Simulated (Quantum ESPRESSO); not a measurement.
## AlP under biaxial strain, [001] free

How do the gap, the valleys and the masses of AlP change in a film strained to its substrate, grown along [001]? The cell was relaxed beforehand at this level; its volume lies 3.1 % over that of the starting entry.

Calculated with Quantum ESPRESSO 7.5; DFT PBE, scalar-relativistic, plane waves, PseudoDojo norm-conserving pseudopotentials, table sr-pbe-0.4.1-standard.

The database entry behind the starting cell differs from later determinations by our own check (0.1 to 0.3 % short, probably kX units), so it need not match the best structure at ambient conditions.

## (1) The structure

Symmetry: F-43m, No. 216, cubic system. Conventional cell: a = 5.506 Å, b = 5.506 Å, c = 5.506 Å, α = 90.00°, β = 90.00°, γ = 90.00°. Al has 4 P at 2.38 Å nearest. Nearest to P lie 4 Al at 2.38 Å. Farther neighbours are not listed.

As a file:

```cif
data_structure
_symmetry_space_group_name_H-M 'P 1'
_symmetry_Int_Tables_number 1
_cell_length_a 3.8937
_cell_length_b 3.8937
_cell_length_c 3.8937
_cell_angle_alpha 60.000
_cell_angle_beta 60.000
_cell_angle_gamma 60.000
_cell_volume 41.74
loop_
_atom_site_label
_atom_site_type_symbol
_atom_site_fract_x
_atom_site_fract_y
_atom_site_fract_z
_atom_site_occupancy
Al1 Al 0.00000 0.00000 0.00000 1
P2 P 0.75000 0.75000 0.75000 1
```

## (2) Ground state

The ground state of the cell from which the strained cells are made.

scf.in reads:

```
&control
   calculation = 'scf'
   prefix = 'x'
   outdir = './tmp'
   pseudo_dir = './pseudo'
   tprnfor = .true.
   tstress = .true.
/
&system
   ibrav = 0
   nat = 2
   ntyp = 2
   ecutwfc = 44.0
   occupations = 'fixed'
   nbnd = 6
/
&electrons
   conv_thr = 1.0d-12
   mixing_beta = 0.7
   electron_maxstep = 100
/
ATOMIC_SPECIES
 Al     26.9815  Al.upf
 P      30.9738  P.upf
CELL_PARAMETERS angstrom
     0.000000000    2.753226799    2.753226799
     2.753226799    0.000000000    2.753226799
     2.753226799    2.753226799    0.000000000
ATOMIC_POSITIONS crystal
 Al     0.000000000   0.000000000   0.000000000
 P      0.750000000   0.750000000   0.750000000
K_POINTS automatic
 8 8 8 0 0 0
```

The run is started by

```bash
$ OMP_NUM_THREADS=1 mpirun -n 4 pw.x -nk 4 -in scf.in > scf.out
```

The log of the run:

```text
Program PWSCF v.7.5

     This program is part of the open-source Quantum ESPRESSO suite
     for quantum simulation of materials; please cite
         "P. Giannozzi et al., J. Phys.:Condens. Matter 21 395502 (2009);
         "P. Giannozzi et al., J. Phys.:Condens. Matter 29 465901 (2017);
         "P. Giannozzi et al., J. Chem. Phys. 152 154105 (2020);
     in publications or presentations arising from this work. More details at

     Message from routine setup:
[...]
Total force =     0.000000     Total SCF correction =     0.000000

     Computing stress (Cartesian axis) and pressure

          total   stress  (Ry/bohr**3)                   (kbar)     P=        0.02
[...]
-0.00000000   0.00000015   0.00000000           -0.00        0.02        0.00
   0.00000000   0.00000000   0.00000015            0.00        0.00        0.02

     Writing all to output data dir ./tmp/x.save/ :
     XML data file, charge density, pseudopotentials, collected wavefunctions

   JOB DONE.
[key lines of the parts left out:]
!    total energy              =     -18.57755176 Ry
convergence has been achieved in  13 iterations
```

Run time: 2.5 s. Hardware: 4 MPI ranks of Arm Neoverse V1, shared host; peak memory 0.08 GiB.

Numbers from this step:

| Property | Result |
| --- | --- |
| free energy | -252.7605 eV |
| energy per atom | -126.3802 eV |
| volume per atom | 20.87 Å³ |
| pressure | 0.002 GPa |
| gap on the ground-state mesh | 1.625 eV |

At this level the gap is 1.63 eV on the k-mesh of the self-consistent run, which can miss the band edges.

## (3) Cell, strain +0 %

The unstrained member of the series.

Changes to scf.in since step 2:

```diff
@@ -13,7 +13,8 @@
    ecutwfc = 44.0
-   occupations = 'fixed'
-   nbnd = 6
+   occupations = 'smearing'
+   smearing = 'gaussian'
+   degauss = 0.001
 /
 &electrons
-   conv_thr = 1.0d-12
+   conv_thr = 1.0d-10
    mixing_beta = 0.7
```

The log of the run:

```text
[banner, memory and clock lines left out]
Program PWSCF v.7.5

     Message from routine setup:
     using ibrav=0 with symmetry is DISCOURAGED, use correct ibrav instead

     G-vector sticks info

     bravais-lattice index     =            0
     lattice parameter (alat)  =       7.3579  a.u.
     unit-cell volume          =     281.6778 (a.u.)^3
     number of atoms/cell      =            2
     number of atomic types    =            2
[...]
Total force =     0.000000     Total SCF correction =     0.000000

     Computing stress (Cartesian axis) and pressure

          total   stress  (Ry/bohr**3)                   (kbar)     P=        0.02
   0.00000016  -0.00000000   0.00000000            0.02       -0.00        0.00
  -0.00000000   0.00000016   0.00000000           -0.00        0.02        0.00
   0.00000000   0.00000000   0.00000016            0.00        0.00        0.02

     XML data file, charge density, pseudopotentials, collected wavefunctions
[key lines of the parts left out:]
!    total energy              =     -18.57755176 Ry
the Fermi energy is     5.9307 ev
convergence has been achieved in   8 iterations
```

Elapsed: 2 s, on 4 MPI ranks; peak memory 0.08 GiB.

The pressure is 0.00 GPa.

The run ends at a pressure of 0.00 GPa.

## (4) Band edges, strain +0 %

Central differences along 13 directions give the curvature at each extremum. Two step lengths are used, which the caption names.

bands.in reads:

```
&control
  verbosity = 'high'
   calculation = 'bands'
   prefix = 'x'
   outdir = './tmp'
   pseudo_dir = './pseudo'
/
&system
  nbnd = 12
   ibrav = 0
   nat = 2
   ntyp = 2
   ecutwfc = 44.0
   occupations = 'smearing'
   smearing = 'gaussian'
   degauss = 0.001
/
&electrons
  diago_full_acc = .true.
  diago_thr_init = 1.0d-9
   conv_thr = 1.0d-10
   mixing_beta = 0.7
   electron_maxstep = 100
/
ATOMIC_SPECIES
 Al     26.9815  Al.upf
 P      30.9738  P.upf
CELL_PARAMETERS angstrom
     0.000000000    2.753226799    2.753226799
     2.753226799    0.000000000    2.753226799
     2.753226799    2.753226799    0.000000000
ATOMIC_POSITIONS crystal
 Al     0.000000000   0.000000000   0.000000000
 P      0.750000000   0.750000000   0.750000000
K_POINTS crystal
 106
   0.000000000 -0.500000000 -0.500000000 1
   0.000000000 -0.482472414 -0.482472414 1
   0.017527586 -0.500000000 -0.482472414 1
   0.017527586 -0.482472414 -0.500000000 1
   0.012393875 -0.487606125 -0.475212250 1
  -0.012393875 -0.487606125 -0.500000000 1
   0.012393875 -0.475212250 -0.487606125 1
  -0.012393875 -0.500000000 -0.487606125 1
      [... 98 more points cut here ...]
```

The run is started by

```bash
$ OMP_NUM_THREADS=1 mpirun -n 4 pw.x -nk 4 -in bands.in > bands.out
```

The log of the run:

```text
[banner, memory and clock lines left out]
Program PWSCF v.7.5

     Atomic positions and unit cell read from directory:
     ./tmp/x.save/

     Message from routine setup:
     using ibrav=0 with symmetry is DISCOURAGED, use correct ibrav instead

     G-vector sticks info

     bravais-lattice index     =            0
     lattice parameter (alat)  =       7.3579  a.u.
     unit-cell volume          =     281.6778 (a.u.)^3
     number of atoms/cell      =            2
     number of atomic types    =            2
     number of electrons       =         8.00
[...]
16.5074  16.8241  16.8241  17.4454

          k =-0.7071 0.0248 0.0000 (  1370 PWs)   bands (ev):

    -4.3213  -0.4264   2.7256   2.7285   6.4404   7.2942  15.5439  15.6099
    16.3025  16.6986  16.9562  17.5826

          k =-0.7071 0.0000 0.0248 (  1370 PWs)   bands (ev):

    -4.3213  -0.4264   2.7256   2.7285   6.4404   7.2942  15.5439  15.6099
    16.3025  16.6986  16.9562  17.5826

     [... levels at further points cut ...]
          k = 0.0107-0.0107-0.0107 (  1411 PWs)   bands (ev):

    -6.5707   4.7662   4.7888   4.7888   7.8800   9.3157   9.3189   9.3189
    13.5639  13.5639  14.9259  16.9387

     XML data file, pseudopotentials, collected wavefunctions
```

Elapsed: 6.1 s, on 4 MPI ranks; peak memory 0.08 GiB.

Principal masses from central differences at 0.008 and 0.03 1/Å; none where several bands meet, where no mass tensor could be fitted or where the gap at the point is too small for a parabola; 0.04 and 0.08 1/Å away from Γ, extrapolated to zero step, since the plane-wave count jumps with k. Band extrema:

```
      band  point  k1   k2   k3  valleys in the zone  degeneracy  E - E_VBM (eV)  direct gap there (eV)  m1 (m_e)  m2 (m_e)  m3 (m_e)  DOS mass of one valley (m_e)  conductivity mass (m_e)  non-parabolicity (1/eV)
conduction      X   0  0.5  0.5                    3           1           1.625                  3.677     0.252     0.252     0.809                         0.372                    0.327                        -
   valence      Γ   0    0    0                    1           3               0                   3.07         -         -         -                             -                        -                        -
```

The gap is 1.625 eV. Spin–orbit coupling, left out, would remix the top valence bands.

## (5) Cell, strain -0.5 %

The strain in the plane is imposed. The free axis is adjusted in a few runs until its stress vanishes, with the ions relaxed where symmetry leaves them free; the last run is shown.

The cell differs from the one that the last finished run ended in (c 3.894 → 3.874 Å, γ 60.0 → 59.7°).

Changes to scf.in since step 3:

```diff
@@ -26,5 +26,5 @@
 CELL_PARAMETERS angstrom
-     0.000000000    2.753226799    2.753226799
-     2.753226799    0.000000000    2.753226799
-     2.753226799    2.753226799    0.000000000
+     0.000000000    2.739460665    2.766593915
+     2.739460665    0.000000000    2.766593915
+     2.739460665    2.739460665    0.000000000
 ATOMIC_POSITIONS crystal
```

The run is started by

```bash
$ OMP_NUM_THREADS=1 mpirun -n 4 pw.x -nk 4 -in scf.in > scf.out
```

The log of the run:

```text
[banner, memory and clock lines left out]
Program PWSCF v.7.5

     Message from routine setup:
     using ibrav=0 with symmetry is DISCOURAGED, use correct ibrav instead

     G-vector sticks info

     bravais-lattice index     =            0
     lattice parameter (alat)  =       7.3575  a.u.
     unit-cell volume          =     280.2220 (a.u.)^3
     number of atoms/cell      =            2
     number of atomic types    =            2
[...]
Total force =     0.000000     Total SCF correction =     0.000000

     Computing stress (Cartesian axis) and pressure

          total   stress  (Ry/bohr**3)                   (kbar)     P=        4.31
   0.00004395  -0.00000000   0.00000000            6.46       -0.00        0.00
  -0.00000000   0.00004395   0.00000000           -0.00        6.46        0.00
   0.00000000   0.00000000  -0.00000002            0.00        0.00       -0.00

     XML data file, charge density, pseudopotentials, collected wavefunctions
[key lines of the parts left out:]
!    total energy              =     -18.57748983 Ry
the Fermi energy is     6.0265 ev
convergence has been achieved in   8 iterations
```

Wall time 2.9 s (4 MPI ranks); peak memory 0.21 GiB; 11 s of CPU time.

With a free strain of +0.49 %, built into this cell, the stress on the free axis is gone.

## (6) Band edges, strain -0.5 %

bands.in reads:

```
&control
  verbosity = 'high'
   calculation = 'bands'
   prefix = 'x'
   outdir = './tmp'
   pseudo_dir = './pseudo'
/
&system
  nbnd = 12
   ibrav = 0
   nat = 2
   ntyp = 2
   ecutwfc = 44.0
   occupations = 'smearing'
   smearing = 'gaussian'
   degauss = 0.001
/
&electrons
  diago_full_acc = .true.
  diago_thr_init = 1.0d-9
   conv_thr = 1.0d-10
   mixing_beta = 0.7
   electron_maxstep = 100
/
ATOMIC_SPECIES
 Al     26.9815  Al.upf
 P      30.9738  P.upf
CELL_PARAMETERS angstrom
     0.000000000    2.739460665    2.766593915
     2.739460665    0.000000000    2.766593915
     2.739460665    2.739460665    0.000000000
ATOMIC_POSITIONS crystal
 Al     0.000000000   0.000000000   0.000000000
 P      0.750000000   0.750000000   0.750000000
K_POINTS crystal
 212
   0.000000000  0.500000000  0.500000000 1
   0.000000000  0.517439948  0.517439948 1
   0.017439948  0.500000000  0.517439948 1
   0.017612684  0.517612684  0.500000000 1
   0.012331906  0.512331906  0.524663811 1
  -0.012331906  0.512331906  0.500000000 1
   0.012454048  0.524785954  0.512331906 1
  -0.012454048  0.499877857  0.512331906 1
      [... 204 more points cut here ...]
```

The run is started by

```bash
$ OMP_NUM_THREADS=1 mpirun -n 4 pw.x -nk 4 -in bands.in > bands.out
```

The log of the run:

```text
[banner, memory and clock lines left out]
Program PWSCF v.7.5

     Atomic positions and unit cell read from directory:
     ./tmp/x.save/

     Message from routine setup:
     using ibrav=0 with symmetry is DISCOURAGED, use correct ibrav instead

     G-vector sticks info

     bravais-lattice index     =            0
     lattice parameter (alat)  =       7.3575  a.u.
     unit-cell volume          =     280.2220 (a.u.)^3
     number of atoms/cell      =            2
     number of atomic types    =            2
     number of electrons       =         8.00
[...]
16.6398  16.8319  16.9867  17.4911

          k = 0.7106 0.0248-0.0000 (  1362 PWs)   bands (ev):

    -4.2723  -0.3727   2.7416   2.7445   6.4626   7.3122  15.6183  15.7053
    16.4386  16.7214  17.0819  17.6234

          k = 0.7106-0.0000 0.0248 (  1364 PWs)   bands (ev):

    -4.2722  -0.3727   2.7416   2.7449   6.4624   7.3121  15.5361  15.7505
    16.3993  16.8481  17.0422  17.6346

     [... levels at further points cut ...]
          k = 0.0748 0.0175-0.0286 (  1391 PWs)   bands (ev):

    -6.5050   4.4760   4.7384   4.7765   8.2573   9.2718   9.5199   9.5423
    13.2944  13.6027  15.2425  16.8856

     XML data file, pseudopotentials, collected wavefunctions
```

Wall time 10 s (4 MPI ranks); peak memory 0.21 GiB.

Principal masses from central differences at 0.008 and 0.03 1/Å; none where several bands meet, where no mass tensor could be fitted or where the gap at the point is too small for a parabola; 0.04 and 0.08 1/Å away from Γ, extrapolated to zero step, since the plane-wave count jumps with k; further search points (duplicates, points on the flank of a listed extremum, points without a mass tensor) are left out. Band extrema:

```
      band  point   k1   k2   k3  valleys in the zone  degeneracy  E - E_VBM (eV)  direct gap there (eV)  m1 (m_e)  m2 (m_e)  m3 (m_e)  DOS mass of one valley (m_e)  conductivity mass (m_e)  non-parabolicity (1/eV)
conduction      X    0  0.5  0.5                    2           1           1.583                  3.683     0.252     0.254     0.804                         0.372                    0.328                        -
conduction      X  0.5  0.5    0                    1           1           1.634                  3.667     0.248     0.248     0.803                         0.367                    0.322                        -
   valence      Γ    0    0    0                    1           2               0                  3.097         -         -         -                             -                        -                        -
```

The gap is 1.583 eV, -42 meV against the first member of the series.

## (7) Cell, strain +0.5 %

The cell differs from the one that the last finished run ended in (c 3.874 → 3.913 Å, α 60.2 → 59.8°, β 60.2 → 59.8°, γ 59.7 → 60.3°).

Changes to scf.in since step 5:

```diff
@@ -26,5 +26,5 @@
 CELL_PARAMETERS angstrom
-     0.000000000    2.739460665    2.766593915
-     2.739460665    0.000000000    2.766593915
-     2.739460665    2.739460665    0.000000000
+     0.000000000    2.766992933    2.739859683
+     2.766992933    0.000000000    2.739859683
+     2.766992933    2.766992933    0.000000000
 ATOMIC_POSITIONS crystal
```

The run is started by

```bash
$ OMP_NUM_THREADS=1 mpirun -n 4 pw.x -nk 4 -in scf.in > scf.out
```

The log of the run:

```text
[banner, memory and clock lines left out]
Program PWSCF v.7.5

     Message from routine setup:
     using ibrav=0 with symmetry is DISCOURAGED, use correct ibrav instead

     G-vector sticks info

     bravais-lattice index     =            0
     lattice parameter (alat)  =       7.3586  a.u.
     unit-cell volume          =     283.1203 (a.u.)^3
     number of atoms/cell      =            2
     number of atomic types    =            2
[...]
Total force =     0.000000     Total SCF correction =     0.000000

     Computing stress (Cartesian axis) and pressure

          total   stress  (Ry/bohr**3)                   (kbar)     P=       -4.17
  -0.00004252   0.00000000  -0.00000000           -6.25        0.00       -0.00
  -0.00000000  -0.00004252  -0.00000000           -0.00       -6.25       -0.00
   0.00000000  -0.00000000  -0.00000008            0.00       -0.00       -0.01

     XML data file, charge density, pseudopotentials, collected wavefunctions
[key lines of the parts left out:]
!    total energy              =     -18.57749204 Ry
the Fermi energy is     5.9130 ev
convergence has been achieved in   8 iterations
```

Elapsed: 2.9 s, on 4 MPI ranks; peak memory 0.21 GiB; 11 s of CPU time.

With a free strain of -0.49 %, built into this cell, the stress on the free axis is gone.

## (8) Band edges, strain +0.5 %

bands.in reads:

```
&control
  verbosity = 'high'
   calculation = 'bands'
   prefix = 'x'
   outdir = './tmp'
   pseudo_dir = './pseudo'
/
&system
  nbnd = 12
   ibrav = 0
   nat = 2
   ntyp = 2
   ecutwfc = 44.0
   occupations = 'smearing'
   smearing = 'gaussian'
   degauss = 0.001
/
&electrons
  diago_full_acc = .true.
  diago_thr_init = 1.0d-9
   conv_thr = 1.0d-10
   mixing_beta = 0.7
   electron_maxstep = 100
/
ATOMIC_SPECIES
 Al     26.9815  Al.upf
 P      30.9738  P.upf
CELL_PARAMETERS angstrom
     0.000000000    2.766992933    2.739859683
     2.766992933    0.000000000    2.739859683
     2.766992933    2.766992933    0.000000000
ATOMIC_POSITIONS crystal
 Al     0.000000000   0.000000000   0.000000000
 P      0.750000000   0.750000000   0.750000000
K_POINTS crystal
 159
   0.000000000  0.500000000  0.500000000 1
   0.000000000  0.517615224  0.517615224 1
   0.017615224  0.500000000  0.517615224 1
   0.017442488  0.517442488  0.500000000 1
   0.012455844  0.512455844  0.524911689 1
  -0.012455844  0.512455844  0.500000000 1
   0.012333702  0.524789546  0.512455844 1
  -0.012333702  0.500122143  0.512455844 1
      [... 151 more points cut here ...]
```

The run is started by

```bash
$ OMP_NUM_THREADS=1 mpirun -n 4 pw.x -nk 4 -in bands.in > bands.out
```

The log of the run:

```text
[banner, memory and clock lines left out]
Program PWSCF v.7.5

     Atomic positions and unit cell read from directory:
     ./tmp/x.save/

     Message from routine setup:
     using ibrav=0 with symmetry is DISCOURAGED, use correct ibrav instead

     G-vector sticks info

     bravais-lattice index     =            0
     lattice parameter (alat)  =       7.3586  a.u.
     unit-cell volume          =     283.1203 (a.u.)^3
     number of atoms/cell      =            2
     number of atomic types    =            2
     number of electrons       =         8.00
[...]
16.3668  16.6749  16.8247  17.3859

          k = 0.7036 0.0248-0.0000 (  1394 PWs)   bands (ev):

    -4.3689  -0.4789   2.7109   2.7140   6.4194   7.2774  15.3732  15.5770
    16.1816  16.6863  16.8340  17.5250

          k = 0.7036-0.0000 0.0248 (  1380 PWs)   bands (ev):

    -4.3689  -0.4789   2.7110   2.7135   6.4196   7.2776  15.4514  15.5368
    16.2068  16.5659  16.8823  17.5127

     [... levels at further points cut ...]
          k = 0.0107-0.0107-0.0107 (  1403 PWs)   bands (ev):

    -6.5897   4.7090   4.7262   4.7662   7.7891   9.2541   9.2676   9.2690
    13.4243  13.5950  14.8436  16.7932

     XML data file, pseudopotentials, collected wavefunctions
```

Elapsed: 9.3 s, on 4 MPI ranks; peak memory 0.21 GiB; 37 s of CPU time.

Principal masses from central differences at 0.008 and 0.03 1/Å; none where several bands meet, where no mass tensor could be fitted or where the gap at the point is too small for a parabola; 0.04 and 0.08 1/Å away from Γ, extrapolated to zero step, since the plane-wave count jumps with k; none for the valence maximum, since another band lies close below it and the curvature changes within a few kT or between the two step lengths. Band extrema:

```
      band  point   k1   k2   k3  valleys in the zone  degeneracy  E - E_VBM (eV)  direct gap there (eV)  m1 (m_e)  m2 (m_e)  m3 (m_e)  DOS mass of one valley (m_e)  conductivity mass (m_e)  non-parabolicity (1/eV)
conduction      X    0  0.5  0.5                    2           1           1.621                  3.671      0.25     0.252     0.812                         0.371                    0.326                        -
conduction      X  0.5  0.5    0                    1           1           1.571                  3.687     0.256     0.256     0.816                         0.377                    0.332                        -
   valence      Γ    0    0    0                    1           1               0                  2.996         -         -         -                             -                        -                        -
```

The gap is 1.571 eV, -54 meV against the first member of the series.

(Continued in part 2 of 3.)

[Launcher and loader lines and one remark on files are left out of these logs.]

[Logs are printed without paths, hosts, clocks, repeated set-up lines and the standing remarks that a program may print on its own settings, such as how far it seeks lower states.]

[Hosts, paths, dates, database ids (printed as entryN), source tags and the programs' standing remarks are cut or masked in the printed files.]
